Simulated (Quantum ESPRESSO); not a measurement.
**RbFeF3: which magnetic order is lowest**

Wanted: the moments of RbFeF3 and the energy of each order that was tried.

Method: PBE with U = 4.5 eV on Fe d (ortho-atomic projectors); plane waves with GBRV 1.5 PBE potentials, no spin-orbit coupling, in Quantum ESPRESSO 7.5.

Report form: the programs' logs are mostly left out.

**1. The starting structure**

The structure is cubic, space group Pm-3m (No. 221). The conventional cell has a = 4.221 Å, b = 4.221 Å, c = 4.221 Å, α = 90.00°, β = 90.00°, γ = 90.00°. Nearest to Rb lie 12 F at 2.98 Å. Nearest to Fe lie 6 F at 2.11 Å. Nearest to F lie 2 Fe at 2.11 Å and 4 Rb at 2.98 Å. Farther neighbours and most contacts between anions are not listed.

The cell comes from Materials Project 2023-11-01, a database of computed structures, and need not be the stable phase.

**2. Run 1, typed as ferro +**

The signs are those of the starting moments on the seeded atoms, the atoms that are given a moment.

File pw.in:

```
&CONTROL
  calculation = 'scf'
  prefix = 'pwscf'
  outdir = './tmp'
  pseudo_dir = './pseudo'
  disk_io = 'nowf'
/
&SYSTEM
  ibrav = 0
  celldm(1) = 8
  nat = 5
  ntyp = 3
  ecutwfc = 40
  ecutrho = 280
  nbnd = 34
  occupations = 'smearing'
  smearing = 'fd'
  degauss = 0.00367493
  nspin = 2
  starting_magnetization(1) = 0
  starting_magnetization(2) = 0.25
  starting_magnetization(3) = 0
/
&ELECTRONS
  conv_thr = 1d-08
  electron_maxstep = 150
  mixing_beta = 0.3
/
ATOMIC_SPECIES
Rb     85.4678 rb_pbe_v1.uspp.F.UPF
Fe     55.8450 fe_pbe_v1.5.uspp.F.UPF
F      18.9984 f_pbe_v1.4.uspp.F.UPF
CELL_PARAMETERS alat
   0.9969947006972    0.0000000000000    0.0000000000000
   0.0000000000000    0.9969947006972    0.0000000000000
   0.0000000000000    0.0000000000000    0.9969947006972
ATOMIC_POSITIONS crystal
Rb      0.0000000000    0.0000000000    0.0000000000
Fe      0.5000000000    0.5000000000    0.5000000000
F       0.0000000000    0.5000000000    0.5000000000
F       0.5000000000    0.0000000000    0.5000000000
F       0.5000000000    0.5000000000    0.0000000000
K_POINTS automatic
6 6 6 0 0 0
HUBBARD {ortho-atomic}
U Fe-3d 4.5000
```

Run with:

```
OMP_NUM_THREADS=1 mpirun -n 4 pw.x -nk 4 -in pw.in > pw.out
```

The job ended after 12 s (4 MPI ranks of Intel Xeon Platinum 8559C (Emerald Rapids), shared host; peak memory 0.49 GiB; 47 s of CPU time).

Spin moment in the atom's sphere by atom:

```csv
atom,spin moment in the atom's sphere (μB)
Rb1,0.00
Fe2,3.54
F3,0.06
F4,0.06
F5,0.06
```

Read from the output:

- smearing term TS: 0.03994 eV
- magnetization: 4 μB
- absolute magnetization: 4.031 μB
- final state: ferromagnetic

**3. Run 2, typed as antiferro q=(1/2,1/2,1/2) +−**

The cell is doubled to 10 atoms to hold this order. The wavevector q is in fractions of the reciprocal vectors of the crystal's primitive cell, as the cells of these inputs are built from it; moments change sign between cells as cos(2π q·R).

File pw.in:

```
&CONTROL
  calculation = 'scf'
  prefix = 'pwscf'
  outdir = './tmp'
  pseudo_dir = './pseudo'
  disk_io = 'nowf'
/
&SYSTEM
  ibrav = 0
  celldm(1) = 8
  nat = 10
  ntyp = 4
  ecutwfc = 40
  ecutrho = 280
  nbnd = 60
  occupations = 'smearing'
  smearing = 'fd'
  degauss = 0.00367493
  nspin = 2
  starting_magnetization(1) = 0
  starting_magnetization(2) = 0.25
  starting_magnetization(3) = -0.25
  starting_magnetization(4) = 0
/
&ELECTRONS
  conv_thr = 2d-08
  electron_maxstep = 150
  mixing_beta = 0.3
/
ATOMIC_SPECIES
Rb     85.4678 rb_pbe_v1.uspp.F.UPF
Fe1    55.8450 fe_pbe_v1.5.uspp.F.UPF
Fe2    55.8450 fe_pbe_v1.5.uspp.F.UPF
F      18.9984 f_pbe_v1.4.uspp.F.UPF
CELL_PARAMETERS alat
   1.9939894013943    0.0000000000000    0.0000000000000
   0.9969947006972    0.9969947006972    0.0000000000000
   0.9969947006972    0.0000000000000    0.9969947006972
ATOMIC_POSITIONS crystal
Rb      0.0000000000    0.0000000000    0.0000000000
Rb      0.5000000000    0.0000000000    0.0000000000
Fe1     0.7500000000    0.5000000000    0.5000000000
Fe2     0.2500000000    0.5000000000    0.5000000000
F       0.5000000000    0.5000000000    0.5000000000
F       0.0000000000    0.5000000000    0.5000000000
F       0.0000000000    0.0000000000    0.5000000000
F       0.5000000000    0.0000000000    0.5000000000
F       0.0000000000    0.5000000000    0.0000000000
F       0.5000000000    0.5000000000    0.0000000000
K_POINTS automatic
3 6 6 0 0 0
HUBBARD {ortho-atomic}
U Fe1-3d 4.5000
U Fe2-3d 4.5000
```

Elapsed: 47 s, on 4 MPI ranks; peak memory 0.92 GiB.

Spin moment in the atom's sphere by atom:

| atom | spin moment in the atom's sphere (μB) |
| --- | --- |
| Rb1 | 0.00 |
| Rb2 | 0.00 |
| Fe3 | 3.51 |
| Fe4 | -3.51 |
| F5 | 0.00 |
| F6 | 0.00 |
| F7 | 0.00 |
| F8 | 0.00 |
| F9 | 0.00 |
| F10 | 0.00 |

This step gave:

| Quantity | Value |
| --- | --- |
| smearing term TS | 0.1889 eV |
| magnetization | 0 μB |
| absolute magnetization | 7.738 μB |
| final state | antiferromagnetic |

**4. Run 3, typed as antiferro q=(0,0,1/2) +−**

The cell is doubled to 10 atoms to hold this order.

File pw.in:

```
&CONTROL
  calculation = 'scf'
  prefix = 'pwscf'
  outdir = './tmp'
  pseudo_dir = './pseudo'
  disk_io = 'nowf'
/
&SYSTEM
  ibrav = 0
  celldm(1) = 8
  nat = 10
  ntyp = 4
  ecutwfc = 40
  ecutrho = 280
  nbnd = 60
  occupations = 'smearing'
  smearing = 'fd'
  degauss = 0.00367493
  nspin = 2
  starting_magnetization(1) = 0
  starting_magnetization(2) = 0.25
  starting_magnetization(3) = -0.25
  starting_magnetization(4) = 0
/
&ELECTRONS
  conv_thr = 2d-08
  electron_maxstep = 150
  mixing_beta = 0.3
/
ATOMIC_SPECIES
Rb     85.4678 rb_pbe_v1.uspp.F.UPF
Fe1    55.8450 fe_pbe_v1.5.uspp.F.UPF
Fe2    55.8450 fe_pbe_v1.5.uspp.F.UPF
F      18.9984 f_pbe_v1.4.uspp.F.UPF
CELL_PARAMETERS alat
   0.9969947006972    0.0000000000000    0.0000000000000
   0.0000000000000    0.9969947006972    0.0000000000000
   0.0000000000000    0.0000000000000    1.9939894013943
ATOMIC_POSITIONS crystal
Rb      0.0000000000    0.0000000000    0.0000000000
Rb      0.0000000000    0.0000000000    0.5000000000
Fe1     0.5000000000    0.5000000000    0.2500000000
Fe2     0.5000000000    0.5000000000    0.7500000000
F       0.0000000000    0.5000000000    0.2500000000
F       0.0000000000    0.5000000000    0.7500000000
F       0.5000000000    0.0000000000    0.2500000000
F       0.5000000000    0.0000000000    0.7500000000
F       0.5000000000    0.5000000000    0.0000000000
F       0.5000000000    0.5000000000    0.5000000000
K_POINTS automatic
6 6 3 0 0 0
HUBBARD {ortho-atomic}
U Fe1-3d 4.5000
U Fe2-3d 4.5000
```

Wall time 68 s (4 MPI ranks); peak memory 0.89 GiB; 4.5 min of CPU time.

Spin moment in the atom's sphere by atom:

| atom | spin moment in the atom's sphere (μB) |
| --- | --- |
| Rb1 | 0.00 |
| Rb2 | 0.00 |
| Fe3 | 3.53 |
| Fe4 | -3.53 |
| F5 | 0.06 |
| F6 | -0.06 |
| F7 | 0.06 |
| F8 | -0.06 |
| F9 | 0.00 |
| F10 | 0.00 |

Numbers from this step:

| Quantity | Value |
| --- | --- |
| smearing term TS | 0.09836 eV |
| magnetization | 0 μB |
| absolute magnetization | 7.955 μB |
| final state | antiferromagnetic |

**5. Run 4 (antiferro q=(0,1/2,1/2) +−)**

This order needs a doubled cell of 10 atoms.

File pw.in:

```
&CONTROL
  calculation = 'scf'
  prefix = 'pwscf'
  outdir = './tmp'
  pseudo_dir = './pseudo'
  disk_io = 'nowf'
/
&SYSTEM
  ibrav = 0
  celldm(1) = 8
  nat = 10
  ntyp = 4
  ecutwfc = 40
  ecutrho = 280
  nbnd = 60
  occupations = 'smearing'
  smearing = 'fd'
  degauss = 0.00367493
  nspin = 2
  starting_magnetization(1) = 0
  starting_magnetization(2) = 0.25
  starting_magnetization(3) = -0.25
  starting_magnetization(4) = 0
/
&ELECTRONS
  conv_thr = 2d-08
  electron_maxstep = 150
  mixing_beta = 0.3
/
ATOMIC_SPECIES
Rb     85.4678 rb_pbe_v1.uspp.F.UPF
Fe1    55.8450 fe_pbe_v1.5.uspp.F.UPF
Fe2    55.8450 fe_pbe_v1.5.uspp.F.UPF
F      18.9984 f_pbe_v1.4.uspp.F.UPF
CELL_PARAMETERS alat
   0.9969947006972    0.0000000000000    0.0000000000000
   0.0000000000000    1.9939894013943    0.0000000000000
   0.0000000000000    0.9969947006972    0.9969947006972
ATOMIC_POSITIONS crystal
Rb      0.0000000000    0.0000000000    0.0000000000
Rb      0.0000000000    0.5000000000    0.0000000000
Fe1     0.5000000000    0.0000000000    0.5000000000
Fe2     0.5000000000    0.5000000000    0.5000000000
F       0.0000000000    0.0000000000    0.5000000000
F       0.0000000000    0.5000000000    0.5000000000
F       0.5000000000    0.7500000000    0.5000000000
F       0.5000000000    0.2500000000    0.5000000000
F       0.5000000000    0.2500000000    0.0000000000
F       0.5000000000    0.7500000000    0.0000000000
K_POINTS automatic
6 3 6 0 0 0
HUBBARD {ortho-atomic}
U Fe1-3d 4.5000
U Fe2-3d 4.5000
```

The job ended after 85 s (4 MPI ranks; peak memory 0.92 GiB).

Read from the output:

```
smearing term TS       : 0.06378 eV
magnetization          : 0 μB
absolute magnetization : 7.848 μB
final state            : antiferromagnetic
largest moment         : 3.514 μB
```

**6. Run 5, typed as no spin polarisation**

File pw.in:

```
&CONTROL
  calculation = 'scf'
  prefix = 'pwscf'
  outdir = './tmp'
  pseudo_dir = './pseudo'
  disk_io = 'nowf'
/
&SYSTEM
  ibrav = 0
  celldm(1) = 8
  nat = 5
  ntyp = 3
  ecutwfc = 40
  ecutrho = 280
  nbnd = 32
  occupations = 'smearing'
  smearing = 'fd'
  degauss = 0.00367493
/
&ELECTRONS
  conv_thr = 1d-08
  electron_maxstep = 150
  mixing_beta = 0.3
/
ATOMIC_SPECIES
Rb     85.4678 rb_pbe_v1.uspp.F.UPF
Fe     55.8450 fe_pbe_v1.5.uspp.F.UPF
F      18.9984 f_pbe_v1.4.uspp.F.UPF
CELL_PARAMETERS alat
   0.9969947006972    0.0000000000000    0.0000000000000
   0.0000000000000    0.9969947006972    0.0000000000000
   0.0000000000000    0.0000000000000    0.9969947006972
ATOMIC_POSITIONS crystal
Rb      0.0000000000    0.0000000000    0.0000000000
Fe      0.5000000000    0.5000000000    0.5000000000
F       0.0000000000    0.5000000000    0.5000000000
F       0.5000000000    0.0000000000    0.5000000000
F       0.5000000000    0.5000000000    0.0000000000
K_POINTS automatic
6 6 6 0 0 0
HUBBARD {ortho-atomic}
U Fe-3d 4.5000
```

It took 7.3 s on 4 MPI ranks; peak memory 0.44 GiB; 28 s of CPU time.

Numbers from this step:

```yaml
smearing_term_ts: 4.31e-12 eV
final_state: non-magnetic (no spin polarisation)
```

**7. An input with a fault**

One input was spoiled on purpose, to see how the program answers.

File pw.in:

```
&CONTROL
  calculation = 'scf'
  prefix = 'pwscf'
  outdir = './tmp'
  pseudo_dir = './pseudo'
  disk_io = 'nowf'
/
&SYSTEM
  ibrav = 0
  nat = 5
  ntyp = 3
  ecutwfc = 40
  ecutrho = 280
  nbnd = 34
  occupations = 'smearing'
  smearing = 'fd'
  degauss = 0.5
  nspin = 2
  starting_magnetization(1) = 0
  starting_magnetization(2) = 0.25
  starting_magnetization(3) = 0
/
&ELECTRONS
  conv_thr = 1d-08
  electron_maxstep = 100
  mixing_beta = 0.3
/
ATOMIC_SPECIES
Rb     85.4678 rb_pbe_v1.uspp.F.UPF
Fe     55.8450 fe_pbe_v1.5.uspp.F.UPF
F      18.9984 f_pbe_v1.4.uspp.F.UPF
CELL_PARAMETERS angstrom
   4.2206950000    0.0000000000    0.0000000000
   0.0000000000    4.2206950000    0.0000000000
   0.0000000000    0.0000000000    4.2206950000
ATOMIC_POSITIONS crystal
Rb      0.0000000000    0.0000000000    0.0000000000
Fe      0.5000000000    0.5000000000    0.5000000000
F       0.0000000000    0.5000000000    0.5000000000
F       0.5000000000    0.0000000000    0.5000000000
F       0.5000000000    0.5000000000    0.0000000000
K_POINTS automatic
6 6 6 0 0 0
HUBBARD {ortho-atomic}
U Fe-3d 4.5000
```

It took 13 s on 4 MPI ranks; peak memory 0.5 GiB.

Convergence was reached, yet the input spoils the result.

The fault in the input: a smearing width of 0.5 Ry, which is 6.8 eV.

Side by side:

```csv
quantity,this run,same start on sound input,difference
largest moment (μB),0,3.5359,-3.54
magnetization (μB),0,4,-4
absolute magnetization (μB),0,4.031,-4.03
```

One result that differs is the largest moment, 0 μB against 3.54 μB.

**8. The states side by side**

An order is kept where moments of 0.15 μB or more survive with the typed signs; meshes match where a doubled cell samples the same k points as the first cell.

Orders:

| start | final state | typed order kept | energy over the lowest (meV a seeded atom) | largest site moment (μB) | net moment (μB a cell of the first run) | mesh matched | CPU time (s) |
| --- | --- | --- | --- | --- | --- | --- | --- |
| ferro + | ferromagnetic | yes | 318 | 3.536 | 4 | yes | 47.11 |
| antiferro q=(1/2,1/2,1/2) +- | antiferromagnetic | yes | 406.1 | 3.511 | 0 | yes | 187.8 |
| antiferro q=(0,0,1/2) +- | antiferromagnetic | yes | 340.3 | 3.528 | 0 | yes | 269.6 |
| antiferro q=(0,1/2,1/2) +- | antiferromagnetic | yes | 0 | 3.514 | 0 | yes | 340.6 |
| no spin polarisation | non-magnetic | - | 1387 | 0 | 0 | yes | 27.95 |

**9. Fillings of the first corrected shells**

```csv
start,type,spin,occupation numbers
ferro +,Fe,up,0.993 0.993 0.993 0.995 0.995
ferro +,Fe,down,0.059 0.059 0.346 0.346 0.346
"antiferro q=(1/2,1/2,1/2) +-",Fe1,up,0.993 0.993 0.993 0.994 0.994
"antiferro q=(1/2,1/2,1/2) +-",Fe1,down,0.065 0.065 0.343 0.343 0.343
"antiferro q=(1/2,1/2,1/2) +-",Fe2,up,0.065 0.065 0.343 0.343 0.343
"antiferro q=(1/2,1/2,1/2) +-",Fe2,down,0.993 0.993 0.993 0.994 0.994
"antiferro q=(0,0,1/2) +-",Fe1,up,0.993 0.993 0.993 0.994 0.995
"antiferro q=(0,0,1/2) +-",Fe1,down,0.059 0.064 0.345 0.345 0.345
"antiferro q=(0,0,1/2) +-",Fe2,up,0.059 0.064 0.345 0.345 0.345
"antiferro q=(0,0,1/2) +-",Fe2,down,0.993 0.993 0.993 0.994 0.995
"antiferro q=(0,1/2,1/2) +-",Fe1,up,0.992 0.992 0.994 0.994 0.994
"antiferro q=(0,1/2,1/2) +-",Fe1,down,0.019 0.058 0.068 0.508 0.508
"antiferro q=(0,1/2,1/2) +-",Fe2,up,0.019 0.058 0.068 0.508 0.508
"antiferro q=(0,1/2,1/2) +-",Fe2,down,0.992 0.992 0.994 0.994 0.994
```

**10. Summary of results**

* moments, largest by run: 3.54, 3.51, 3.53, 3.51, 0 μB
* spread of the energies of the runs with moments: 406 meV a seeded atom

**Reading.** Under a U these runs seem to end in unlike orbital states: the fillings of their corrected shells differ, or their energies lie too far apart for exchange alone. The differences are then no exchange energies, and the ranking says little of the magnetic order. Seeding all runs from one set of occupation matrices is the usual remedy. The smearing term is large for its width, so states at the Fermi level are partly filled: at this level the cell is a metal or has a gap of a few widths at most. Degenerate orbitals of a corrected shell are partly filled. Whether a state of lower symmetry lies under this one was not tested; under a U it often does.

[Logs and program files are shortened in this print: banners, set-up blocks, solver, clock and traceback lines can be left out without a mark of their own.]

[Logs are printed without paths, hosts, clocks, repeated set-up lines and the standing remarks that a program may print on its own settings, such as how far it seeks lower states.]

[Hosts, paths, dates, database ids (printed as entryN), source tags and the programs' standing remarks are cut or masked in the printed files.]

[Where a cell is said to come from a database of computed structures, the database is the Materials Project.]
